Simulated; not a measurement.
# MgSc2S4 (Fd-3m): V_Mg-Te_S, q = −2

One charge state (−2) of a complex in MgSc2S4 (Fd-3m), run in a cell of 56 host atoms with 1 site emptied and Te put on another atom's site.

Program: an electronic-structure code. Level of theory: plane-wave PAW DFT, PBEsol; relaxation and single points of a defect supercell at fixed charge in a uniform background. Results are calculated unless marked as measured.

## (1) Starting point

The cell holds 55 atoms: 7 Mg, 16 Sc, 31 S and 1 Te. Its edges and angles: a = 10.581 Å, b = 10.581 Å, c = 10.581 Å, α = 90.0°, β = 90.0°, γ = 90.0°. It derives from MgSc2S4 (space group Fd-3m). Nearest the centre at fractional (0.317, 0.683, 0.683): Te25 at 1.22 Å, S53 at 3.07 Å, S41 at 3.07 Å, S37 at 3.07 Å, Sc17 at 3.38 Å, Sc11 at 3.38 Å, Sc12 at 3.38 Å, S29 at 3.91 Å. The cell carries charge −2.

Known beforehand: the electronic dielectric constant, 6.61, and the static one, 15.67, from a response run on this crystal (DFPT, PBEsol) at that run's own cell.

The cell's shortest repeat is 10.6 Å.

## (2) Relaxing the atoms, PBEsol

Each atom starts 0.05 Å or so off its site in a random direction: a symmetric start keeps its symmetry, and would miss off-centre moves and Jahn–Teller distortions. Forces are taken at one point at (¼, ¼, ¼). The cell holds 2 electrons more than the neutral one, with a uniform background that keeps it neutral on the whole.

The input, qm2.relax/input.yaml:

```yaml
crystal:
  lattice:
    - [10.58071308, 0.0, 0.0]
    - [0.0, 10.58071308, 0.0]
    - [0.0, 0.0, 10.58071308]
  atoms:
    - { symbol: Mg, position: [0.0, 0.0, 0.0] }
    - { symbol: Mg, position: [0.0, 0.5, 0.5] }
    - { symbol: Mg, position: [0.5, 0.0, 0.5] }
    - { symbol: Mg, position: [0.5, 0.5, 0.0] }
    - { symbol: Mg, position: [0.25, 0.25, 0.25] }
    - { symbol: Mg, position: [0.75, 0.25, 0.75] }
    - { symbol: Mg, position: [0.75, 0.75, 0.25] }
    - { symbol: Sc, position: [0.125, 0.125, 0.625] }
    - { symbol: Sc, position: [0.125, 0.625, 0.125] }
    - { symbol: Sc, position: [0.625, 0.125, 0.125] }
    - { symbol: Sc, position: [0.625, 0.625, 0.625] }
    - { symbol: Sc, position: [0.375, 0.375, 0.625] }
    - { symbol: Sc, position: [0.375, 0.875, 0.125] }
    - { symbol: Sc, position: [0.875, 0.375, 0.125] }
    - { symbol: Sc, position: [0.875, 0.875, 0.625] }
    - { symbol: Sc, position: [0.375, 0.125, 0.875] }
    - { symbol: Sc, position: [0.375, 0.625, 0.375] }
    - { symbol: Sc, position: [0.875, 0.125, 0.375] }
    - { symbol: Sc, position: [0.875, 0.625, 0.875] }
    - { symbol: Sc, position: [0.125, 0.375, 0.875] }
    - { symbol: Sc, position: [0.125, 0.875, 0.375] }
    - { symbol: Sc, position: [0.625, 0.375, 0.375] }
    - { symbol: Sc, position: [0.625, 0.875, 0.875] }
    - { symbol: S, position: [0.38308278, 0.11691722, 0.11691722] }
    - { symbol: Te, position: [0.38308278, 0.61691722, 0.61691722] }
    - { symbol: S, position: [0.88308278, 0.11691722, 0.61691722] }
    - { symbol: S, position: [0.88308278, 0.61691722, 0.11691722] }
    - { symbol: S, position: [0.36691722, 0.36691722, 0.86691722] }
    - { symbol: S, position: [0.36691722, 0.86691722, 0.36691722] }
    - { symbol: S, position: [0.86691722, 0.36691722, 0.36691722] }
    - { symbol: S, position: [0.86691722, 0.86691722, 0.86691722] }
    - { symbol: S, position: [0.36691722, 0.13308278, 0.63308278] }
    - { symbol: S, position: [0.36691722, 0.63308278, 0.13308278] }
    - { symbol: S, position: [0.86691722, 0.13308278, 0.13308278] }
    - { symbol: S, position: [0.86691722, 0.63308278, 0.63308278] }
    - { symbol: S, position: [0.11691722, 0.11691722, 0.38308278] }
    - { symbol: S, position: [0.11691722, 0.61691722, 0.88308278] }
    - { symbol: S, position: [0.61691722, 0.11691722, 0.88308278] }
    - { symbol: S, position: [0.61691722, 0.61691722, 0.38308278] }
    - { symbol: S, position: [0.38308278, 0.38308278, 0.38308278] }
    - { symbol: S, position: [0.38308278, 0.88308278, 0.88308278] }
    - { symbol: S, position: [0.88308278, 0.38308278, 0.88308278] }
    - { symbol: S, position: [0.88308278, 0.88308278, 0.38308278] }
    - { symbol: S, position: [0.13308278, 0.36691722, 0.63308278] }
    - { symbol: S, position: [0.13308278, 0.86691722, 0.13308278] }
    - { symbol: S, position: [0.63308278, 0.36691722, 0.13308278] }
    - { symbol: S, position: [0.63308278, 0.86691722, 0.63308278] }
    - { symbol: S, position: [0.13308278, 0.13308278, 0.86691722] }
    - { symbol: S, position: [0.13308278, 0.63308278, 0.36691722] }
    - { symbol: S, position: [0.63308278, 0.13308278, 0.36691722] }
    - { symbol: S, position: [0.63308278, 0.63308278, 0.86691722] }
    - { symbol: S, position: [0.11691722, 0.38308278, 0.11691722] }
    - { symbol: S, position: [0.11691722, 0.88308278, 0.61691722] }
    - { symbol: S, position: [0.61691722, 0.38308278, 0.61691722] }
    - { symbol: S, position: [0.61691722, 0.88308278, 0.11691722] }
  host:
    repeats: [1, 1, 1]
    atoms:
      - { symbol: Mg, position: [0.0, 0.0, 0.0] }
      - { symbol: Mg, position: [0.0, 0.5, 0.5] }
      # ... 54 more atoms of the perfect host
total_charge: -2
basis:
  ecutwfc: 420
  xc_grid: 2
hamiltonian:
  xc: pbesol
kpoints:
  mp_grid: { grid: [1, 1, 1], shift: [0.25, 0.25, 0.25] }
scf:
  occupations: { method: fixed }
  max_iter: 80
output:
  forces: true
  charged_corrections:
    epsilon: 6.61
    static_epsilon: 15.67
    defect_position: [0.316541, 0.683459, 0.683459]
relax:
  f_tol: 0.02
  max_steps: 80
  random_displacement: { amplitude: 0.05, seed: 4462 }
checkpoint:
  write: "../qm2.relax.run"
  compress: false
  write_wavefunctions: true
  write_every: 100000
```

Run with:

```bash
$ dft run input.yaml --threads 4 --pin off --max-ram 14131MiB --backend cpu --events-out ev --progress --plain --runs-dir out
```

Numbers of over 12 decimals in the logs are rounded to 6 here.

What it wrote:

```text
[... repeated set-up lines and file paths are left out, and long positions are rounded to six places ...]
Engine: dft, x86_64-unknown-linux-gnu
Pseudopotentials: kind: paw
Pseudopotential: Mg, paw, valence charge 10, recommended cutoff 420 eV (normal), Mg.paw
Pseudopotential: Sc, paw, valence charge 11, recommended cutoff 420 eV (normal), Sc.paw
Pseudopotential: S, paw, valence charge 6, recommended cutoff 420 eV (normal), S.paw
Pseudopotential: Te, paw, valence charge 16, recommended cutoff 420 eV (normal), Te.paw
Functional definition: PBEsol
  exchange = pbesol_x
  correlation = pbesol_c
Crystal: 55 atoms, lattice volume = 1184.527 Å³
Basis set: ecut = 420 eV, 23031 PW (Γ), exchange–correlation on 144×144×144 points (8 copies of the dense FFT grid, shifted against one another)
Bands: 280, of which v1, the nominal top of the filled ones, is band 225 counted from 1 (224 counted from 0)
Symmetry: 1 space group operations
k-points: 1
Non-local potential: Mg, projectors of the file, l = 0: 3, l = 1: 2, l = 2: 1
Non-local potential: Sc, projectors of the file, l = 0: 3, l = 1: 2, l = 2: 3, l = 3: 1
Non-local potential: S, projectors of the file, l = 0: 2, l = 1: 2, l = 2: 2
Non-local potential: Te, projectors of the file, l = 0: 2, l = 1: 2, l = 2: 2, l = 3: 2
PAW form: soft (Blöchl's): semilocal exchange-correlation on the pseudo side does not see the compensation charge
PAW frozen core: Mg, regenerated for the run's functional, and the local potential with it (the file was generated under x = pbe(κ = 0.804, μ = 0.219515), c = pbe(β = 0.066725))
PAW frozen core: Sc, regenerated for the run's functional, and the local potential with it (the file was generated under x = pbe(κ = 0.804, μ = 0.219515), c = pbe(β = 0.066725))
PAW frozen core: S, regenerated for the run's functional, and the local potential with it (the file was generated under x = pbe(κ = 0.804, μ = 0.219515), c = pbe(β = 0.066725))
PAW frozen core: Te, regenerated for the run's functional, and the local potential with it (the file was generated under x = pbe(κ = 0.804, μ = 0.219515), c = pbe(β = 0.066725))
PAW one-centre angular grid: Mg, 110 points (default); XC on 64 Gauss nodes
PAW one-centre angular grid: Sc, 590 points (default); XC on 64 Gauss nodes
PAW one-centre angular grid: S, 110 points (default); XC on 64 Gauss nodes
PAW one-centre angular grid: Te, 590 points (default); XC on 64 Gauss nodes
Initial density: superposition of atomic densities (neutral atoms scaled as one to the charged cell's electrons: chi_scale 0, normalization atom), corrected by the library's trained network
Initial wavefunctions: pseudopotential atomic-orbital guess
Functional: x = pbesol(κ = 0.804, μ = 0.123457), c = pbesol(β = 0.046)
SCF iter   1: F=—  HF=-81582.170933 eV  |F-HF|=—  |Δ(HF+E_count)|=         —  Δρ=9.37e-3  dr2=1.30e0  ethr=1.77e-3  ⟨swp⟩=4.0  Hψ=752  notcnv=0  defer=50
preconditioner: auto → Resta (q_TF=auto, 2.322 Å⁻¹)  ε∞=6.0  [insulator: Δε(μ)=1.728 eV  Ē_g=7.695 eV  n_scr=250 (ndim 8)  ℏωp=17.3 eV  f_vac=0.027  ε∞_Penn≈6.0]
SCF iter   2: F=—  HF=-81581.783341 eV  |F-HF|=—  |Δ(HF+E_count)|=   3.88e-1  Δρ=3.91e-3  dr2=2.41e-1  ethr=2.88e-4  ⟨swp⟩=2.0  Hψ=475  notcnv=0  defer=52
SCF iter   3: F=—  HF=-81581.715031 eV  |F-HF|=—  |Δ(HF+E_count)|=   6.83e-2  Δρ=1.25e-3  dr2=3.32e-2  ethr=5.36e-5  ⟨swp⟩=3.0  Hψ=436  notcnv=0  defer=53
SCF iter   4: F=—  HF=-81581.707937 eV  |F-HF|=—  |Δ(HF+E_count)|=   7.09e-3  Δρ=4.16e-4  dr2=3.41e-3  ethr=7.39e-6  ⟨swp⟩=2.0  Hψ=321  notcnv=0  defer=53
SCF iter   5: F=—  HF=-81581.709315 eV  |F-HF|=—  |Δ(HF+E_count)|=   1.38e-3  Δρ=1.35e-4  dr2=3.86e-4  ethr=7.58e-7  ⟨swp⟩=2.0  Hψ=463  notcnv=0  defer=53
SCF iter   6: F=—  HF=-81581.709558 eV  |F-HF|=—  |Δ(HF+E_count)|=   2.43e-4  Δρ=6.02e-5  dr2=8.29e-5  ethr=8.57e-8  ⟨swp⟩=2.0  Hψ=449  notcnv=0  defer=53
SCF iter   7: F=—  HF=-81581.709588 eV  |F-HF|=—  |Δ(HF+E_count)|=   3.03e-5  Δρ=2.54e-5  dr2=1.42e-5  ethr=1.84e-8  ⟨swp⟩=2.0  Hψ=449  notcnv=0  defer=53
SCF iter   8: F=-81581.709596 eV  HF=-81581.709595 eV  |F-HF|=1.13e-6  |Δ(HF+E_count)|=   6.48e-6  Δρ=7.37e-6  dr2=1.03e-6  ethr=2.22e-9  ⟨swp⟩=4.0  Hψ=903  notcnv=0
SCF 1 converged in 8 iterations: F = -81581.709596 eV  dr2 = 1.03e-6
  greatest PAW one-centre occupation: 1.000 electrons in one spin orbital (limit 2), on the Mg atom at site 4 (counted from 0), in its partial waves of l = 0
relax step   1: F+E_penalty+E_count = -81581.70959564 eV  Δ(F+E_penalty+E_count) = +0.000e0 eV  max|allowed force component| = 2.465e0 eV/Å  Δτ_max = 0.0000 Å  (8 SCF iters, dr2 threshold 1.00e-5 eV, accepted)
[... the SCF cycles and remarks between the steps are left out from here to the last step ...]
relax step   2: F+E_penalty+E_count = -81583.09360865 eV  Δ(F+E_penalty+E_count) = -1.384e0 eV  max|allowed force component| = 7.232e-1 eV/Å  Δτ_max = 0.1949 Å  (5 SCF iters, dr2 threshold 1.00e-4 eV, accepted)
relax step   3: F+E_penalty+E_count = -81583.45943972 eV  Δ(F+E_penalty+E_count) = -3.658e-1 eV  max|allowed force component| = 2.329e-1 eV/Å  Δτ_max = 0.2000 Å  (6 SCF iters, dr2 threshold 3.27e-5 eV, accepted)
relax step   4: F+E_penalty+E_count = -81583.51882341 eV  Δ(F+E_penalty+E_count) = -5.938e-2 eV  max|allowed force component| = 4.368e-2 eV/Å  Δτ_max = 0.0491 Å  (6 SCF iters, dr2 threshold 4.67e-6 eV, accepted)
SCF iter   1: F=—  HF=-81583.520633 eV  |F-HF|=—  |Δ(HF+E_count)|=         —  Δρ=5.34e-4  dr2=2.22e-3  ethr=7.92e-6  ⟨swp⟩=5.0  Hψ=518  notcnv=0  defer=53
SCF iter   2: F=—  HF=-81583.520447 eV  |F-HF|=—  |Δ(HF+E_count)|=   1.86e-4  Δρ=2.80e-4  dr2=5.30e-4  ethr=4.93e-7  ⟨swp⟩=2.0  Hψ=481  notcnv=0  defer=52
SCF iter   3: F=—  HF=-81583.520454 eV  |F-HF|=—  |Δ(HF+E_count)|=   7.04e-6  Δρ=5.56e-5  dr2=4.65e-5  ethr=1.18e-7  ⟨swp⟩=2.0  Hψ=412  notcnv=0  defer=50
SCF iter   4: F=—  HF=-81583.520169 eV  |F-HF|=—  |Δ(HF+E_count)|=   2.85e-4  Δρ=1.81e-5  dr2=7.58e-6  ethr=1.03e-8  ⟨swp⟩=2.0  Hψ=440  notcnv=0  defer=49
SCF iter   5: F=—  HF=-81583.520170 eV  |F-HF|=—  |Δ(HF+E_count)|=   6.20e-7  Δρ=5.90e-6  dr2=8.55e-7  ethr=1.68e-9  ⟨swp⟩=2.0  Hψ=440  notcnv=0  defer=49
SCF iter   6: F=—  HF=-81583.520170 eV  |F-HF|=—  |Δ(HF+E_count)|=   2.38e-7  Δρ=2.21e-6  dr2=1.04e-7  ethr=1.90e-10  ⟨swp⟩=2.0  Hψ=433  notcnv=0  defer=49
SCF iter   7: F=-81583.520170 eV  HF=-81583.520170 eV  |F-HF|=9.14e-9  |Δ(HF+E_count)|=   1.82e-8  Δρ=9.75e-7  dr2=2.14e-8  ethr=2.22e-11  ⟨swp⟩=4.0  Hψ=896  notcnv=0
SCF 5 converged in 7 iterations: F = -81583.520170 eV  dr2 = 2.14e-8
relax step   5: F+E_penalty+E_count = -81583.52017033 eV  Δ(F+E_penalty+E_count) = -1.347e-3 eV  max|allowed force component| = 1.931e-2 eV/Å  Δτ_max = 0.0142 Å  (7 SCF iters, accepted)
NSCF: frozen V_eff on 1 k-points
the band table was solved once a step of the walk had ended and its energy, with any forces and stress, was formed, with the checks that follow a solve (1195 applications of the Hamiltonian). They found nothing against the state; [...]
SCF converged after 7 iterations
Free energy (F): -81583.520170 eV
Harris-Foulkes:  -81583.520170 eV  (|F-HF|=9.14e-9)
Internal energy: -81583.520170 eV  (E = F + TS)
E sigma→0 (E₀):  -81583.520170 eV
Fermi energy:    6.196816 eV
--- Per-component energies (eV) ---
  E_band       = -5741.576282
  E_kinetic    = 8266.281161
  E_local      = -33445.530823  (includes V_loc(G=0)·N_el)
  E_nonlocal   = 2550.590295
  E_hartree    = 12322.715381
  E_xc         = -5013.555226
  E_vxc        = -5203.344876  (∫ρ·V_xc dr)
  E_paw        = -39563.120983  (= ΣΔE_a)
  E_vpaw       = -2555.001157  (= ΣTr[D̂ρ^β])
  E_aug_tail   = 0.000007  (compensation charges beyond the density's cutoff)
  E_ewald      = -26705.671662
  E_core_change = 4.771680  (= ΣΔE_core)
  E_smearing   = -0.000000  (= −TS)
  E_closure    = -0.000000  (closes the sum)
  E_deformation_potential = -26.972252  (in the stress; not in F)
  Σ components = -81583.520170   (vs F -81583.520170, Δ=0.00e0)
--- Forces (eV/Å), atoms counted from 1 ---
  atom   1  Mg    -0.00295891     0.01345161     0.01088842
  atom   2  Mg    -0.00346711    -0.00389693    -0.00793801
  [... 8 atoms left out ...]
  atom  11  Sc    -0.00945928     0.00151258    -0.00002582
  atom  12  Sc     0.00309542    -0.01493540    -0.00907662
  [... 4 atoms left out ...]
  atom  17  Sc    -0.00165459    -0.01161074    -0.01339750
  [... 7 atoms left out ...]
  atom  25  Te    -0.01600718    -0.01373205    -0.00871630
  [... 3 atoms left out ...]
  atom  29  S      0.00154926    -0.00158002     0.00302940
  [... 7 atoms left out ...]
  atom  37  S      0.01509484     0.00180183    -0.00779674
  [... 3 atoms left out ...]
  atom  41  S      0.00716696     0.01931351     0.01641133
  [... 2 atoms left out ...]
  atom  44  S     -0.00261213    -0.00148887    -0.00172630
  [... 2 atoms left out ...]
  atom  47  S     -0.00172325    -0.00589595    -0.00286841
  [... 5 atoms left out ...]
  atom  53  S      0.01101248    -0.00412605     0.00136816
  [... 2 atoms left out ...]
  max |Σ_I F_I| component: 3.43e-5 eV/Å
--- Charged-cell corrections in eV (Makov–Payne, q = -2.000 e, ε = 15.670) ---
  F (periodic)     = -81583.520170  (uncorrected; the corrections below are reported, never added to it)
  E_corr1          = +0.492836  (monopole, q²α_M/2εL)
  F Makov-Payne    = -81583.027334  (F + E_corr1; no measured alignment; for a localised charge, not one spread in a band: unchecked)
  no potential alignment in this run, which stands beside a crystal: run the host's input off dft write-host-input, and read the two finished runs by dft place-levels (neither reads a slab, a wire or a sheet, whose cell leaves a vacuum)
--- Band table (eV) ---
  k-point 0: bands = ["-68.5668", "-68.5667", "-68.5660", "-68.5659", [... 272 left out ...] "10.0194", "10.0298", "10.0703", "10.1283"]
--- Relaxed structure (5 steps of the walk, 5 accepted, 0 SCFs on fresh bases) ---
  F+E_penalty+E_count = -81583.52017033 eV   max|allowed force component| = 1.931e-2 eV/Å
  atoms:
    - { symbol: Mg, position: [0.001801, -0.002586, -0.002433] }
    - { symbol: Mg, position: [0.005334, 0.501020, 0.501355] }
    [... 8 atoms left out ...]
    - { symbol: Sc, position: [0.627913, 0.626008, 0.626045] }
    - { symbol: Sc, position: [0.373993, 0.374614, 0.627125] }
    [... 4 atoms left out ...]
    - { symbol: Sc, position: [0.374088, 0.626957, 0.374622] }
    [... 7 atoms left out ...]
    - { symbol: Te, position: [0.361513, 0.641251, 0.641197] }
    [... 3 atoms left out ...]
    - { symbol: S, position: [0.367364, 0.868755, 0.360130] }
    [... 7 atoms left out ...]
    - { symbol: S, position: [0.116974, 0.614430, 0.884032] }
    [... 3 atoms left out ...]
    - { symbol: S, position: [0.384699, 0.881672, 0.881875] }
    [... 2 atoms left out ...]
    - { symbol: S, position: [0.131580, 0.362234, 0.633161] }
    [... 2 atoms left out ...]
    - { symbol: S, position: [0.639161, 0.868828, 0.632292] }
    [... 5 atoms left out ...]
    - { symbol: S, position: [0.117079, 0.883827, 0.614603] }
    [... 2 atoms left out ...]
```

Elapsed: 2.5 min, on 4 threads of AMD EPYC 7571, shared host; peak memory 2.2 GiB; 9.5 min of CPU time.

Step by step:

```csv
step,energy less that of the first step (eV),largest force component (eV/Å)
1,0.0000,2.4645
2,-1.3840,0.7232
3,-1.7498,0.2329
4,-1.8092,0.0437
5,-1.8106,0.0193
```

The atoms that moved most (Å, from the sites as typed, ahead of the random displacement):

| atom | dx | dy | dz | length |
| --- | --- | --- | --- | --- |
| Te25 | -0.228 | 0.259 | 0.257 | 0.430 |
| Sc16 | -0.011 | -0.094 | -0.006 | 0.095 |
| Sc13 | -0.012 | -0.005 | -0.093 | 0.094 |
| Sc15 | 0.089 | 0.001 | 0.006 | 0.089 |
| Sc19 | 0.088 | 0.005 | -0.001 | 0.088 |
| S29 | 0.005 | 0.021 | -0.072 | 0.075 |
| S28 | 0.005 | -0.071 | 0.022 | 0.075 |
| Sc8 | 0.005 | -0.072 | 0.001 | 0.072 |

The largest force component ends at 0.0193 eV/Å, within the tolerance of 0.02 eV/Å. The energy fell by 1.81 eV, counted from the randomly displaced start.

The atoms nearest to the centre after the run:

```
atom  distance (Å)
Te25         0.791
 S41         3.054
 S53         3.079
 S37         3.082
Sc12         3.377
Sc17         3.377
Sc11         3.405
 S49         3.957
 S44         3.958
 S51         3.973
 S47         3.974
 S29         3.980
 S28         3.982
```

[end of part 1 of 2]

[Logs are printed without paths, hosts, clocks, repeated set-up lines and the standing remarks that a program may print on its own settings, such as how far it seeks lower states.]

[Hosts, paths, dates, database ids (printed as entryN), source tags and the programs' standing remarks are cut or masked in the printed files.]

[A defect's name tells the site on which it was built; relaxed atoms can leave that site.]

[For some hosts the program warned that the k-mesh of the response run may be too coarse for force constants and the static dielectric constant; such warnings are not shown here.]
